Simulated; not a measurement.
# BAs (F-43m): pressure against volume, fitted and tested on a withheld row

System: BAs (F-43m), 1 B and 1 As in the cell. From the study “BAs (F-43m): zone-centre modes under pressure”.

Method: DFT LDA, scalar-relativistic, plane waves, PAW; PAW set soft_1. Settings shared by all rows: cutoff 420 eV. The PAW files were made for PBE; the program adapts parts of them to the functional of the run, but their partial waves stay those of PBE, an approximation that was not tested in this session. Only the zone centre was solved, so an instability at another wavevector cannot show here.

Each row is one cell with its response, relaxed at fixed volume as far as symmetry leaves anything free; energies are extrapolated to zero smearing, and E0 is that at rest; shape and atoms are relaxed in each cell where symmetry leaves them free.

Results; the value marked ? is withheld:

```csv
volume (Å³/atom),pressure (GPa)
11.918,19.18
12.183,14.52
12.447,10.32
12.712,?
12.977,3.11
13.11,1.52
13.242,0.01
13.507,-2.79
13.772,-5.32
14.036,-7.60
```

**Question.** What pressure should the row at volume = 12.712 Å³/atom hold? Fit a suitable law to the other rows.

**Law.** The bulk modulus is B = −dP/d ln V, and it changes with volume, so the pressure is fitted as a parabola in u = ln(V/13.11). In symbols, P = c0 + c1 u + c2 u², with pressure in GPa.

**Fit.** Least squares on 9 rows gives c0 = 1.5042, c1 = -154.543 and c2 = 318.537.

```csv
volume (Å³/atom),u,computed,fit,computed − fit
11.918,-0.095325,19.18,19.131,0.049
12.183,-0.073334,14.52,14.550,-0.030
12.447,-0.051896,10.32,10.382,-0.062
12.977,-0.010197,3.11,3.113,-0.003
13.11,0,1.52,1.504,0.016
13.242,0.010018,0.01,-0.012,0.022
13.507,0.029833,-2.79,-2.823,0.033
13.772,0.049262,-5.32,-5.336,0.016
14.036,0.06825,-7.60,-7.560,-0.040
```

At V = 13.11, where u = 0, the slope gives B = −dP/d ln V = 155 GPa. The fit crosses zero pressure at u = 0.00994, V = 13.24 Å³/atom.

**Prediction.** At volume = 12.712 Å³/atom, u = -0.030829, so the law predicts 6.571 GPa. The computed value is 6.53 GPa, 0.041 below the prediction (0.6 % of it). The row lies between fitted rows, so this is an interpolation. The miss is about equal to the rms residual of the fit, 0.035.

Measured cost of this study's runs, whether or not they are used above (LDA, BAs, 2 atoms, cutoff 420 eV), all on 4 threads of Intel Xeon Platinum 8581C at 2.30GHz (Emerald Rapids), shared host:

| run | k-mesh | runs | wall time |
| --- | --- | --- | --- |
| cell relaxation | 10×10×10 | 1 | 1.9 s |
| cell relaxation | 12×12×12 | 1 | 1.6 s |
| DFPT phonons and Raman tensors | 12×12×12 | 1 | 41 s |
| SCF | 12×12×12 | 9 | 0.5 to 0.83 s each |
| DFPT phonons | 12×12×12 | 9 | 12 to 14 s each |

[Logs are printed without paths, hosts, clocks, repeated set-up lines and the standing remarks that a program may print on its own settings, such as how far it seeks lower states.]

[Hosts, paths, dates, database ids (printed as entryN), source tags and the programs' standing remarks are cut or masked in the printed files.]
